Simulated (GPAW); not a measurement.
Two runs on KCl (Pm-3m).

```xyz
2
Lattice="3.8392 0.0000 0.0000 0.0000 3.8392 0.0000 0.0000 0.0000 3.8392" Properties=species:S:1:pos:R:3 pbc="T T T"
K     0.0000    0.0000    0.0000
Cl    1.9196    1.9196    1.9196
```

The cell and positions are those that the Materials Project relaxed with its own functionals (PBE, PBE+U or r2SCAN), kept fixed. This is not the form that KCl usually takes at ambient conditions.

The first (GPAW, G0W0 on LDA, PAW, 4×4×4 mesh, 168 bands, screening to 120 eV, Godby-Needs plasmon pole) moved the gap on the mesh from 4.37 eV to 7.23 eV.

Q: What gap does the second give (GPAW, G0W0 on LDA, PAW, 4×4×4 mesh, 168 bands, screening to 120 eV, full frequency, Hilbert transform)?

7.28 eV, that is +0.05 eV from the first. These two treatments agree here; that need not hold for other pole counts or grids.

These stock PAW sets were not made for GW.

In the G0W0 run levels were corrected at 2 k points alone, so a gap called «on the mesh» is the least over those, and an edge elsewhere would be missed.

Measured cost of this study's runs, whether or not they are used above (GPAW, LDA, KCl, 2 atoms, cutoff 450 eV), all on 4 MPI ranks of Arm Neoverse V1, shared host:

| run | k-mesh | bands | screening cutoff | frequencies | wall time |
| --- | --- | --- | --- | --- | --- |
| SCF | 6×6×6 | – | – | – | 4.9 s |
| states at fixed density | 4×4×4 | 373 | – | – | 11 s |
| G0W0 | 4×4×4 | 168 | 120 eV | plasmon pole | 34 s |
| G0W0 | 4×4×4 | 168 | 120 eV | full frequency | 93 s |

Each time is that of one step. Some steps read the files of earlier runs, which need not all be listed here.

[Paths, hosts, dates, memory and timing lines, banners, echoed tables and standing remarks are left out of the program output.]

[Logs are printed without paths, hosts, clocks, repeated set-up lines and the standing remarks that a program may print on its own settings, such as how far it seeks lower states.]

[Runs of the session that timed out or met a known fault of the program may be left out.]

[Hosts, paths, dates, database ids (printed as entryN), source tags and the programs' standing remarks are cut or masked in the printed files.]
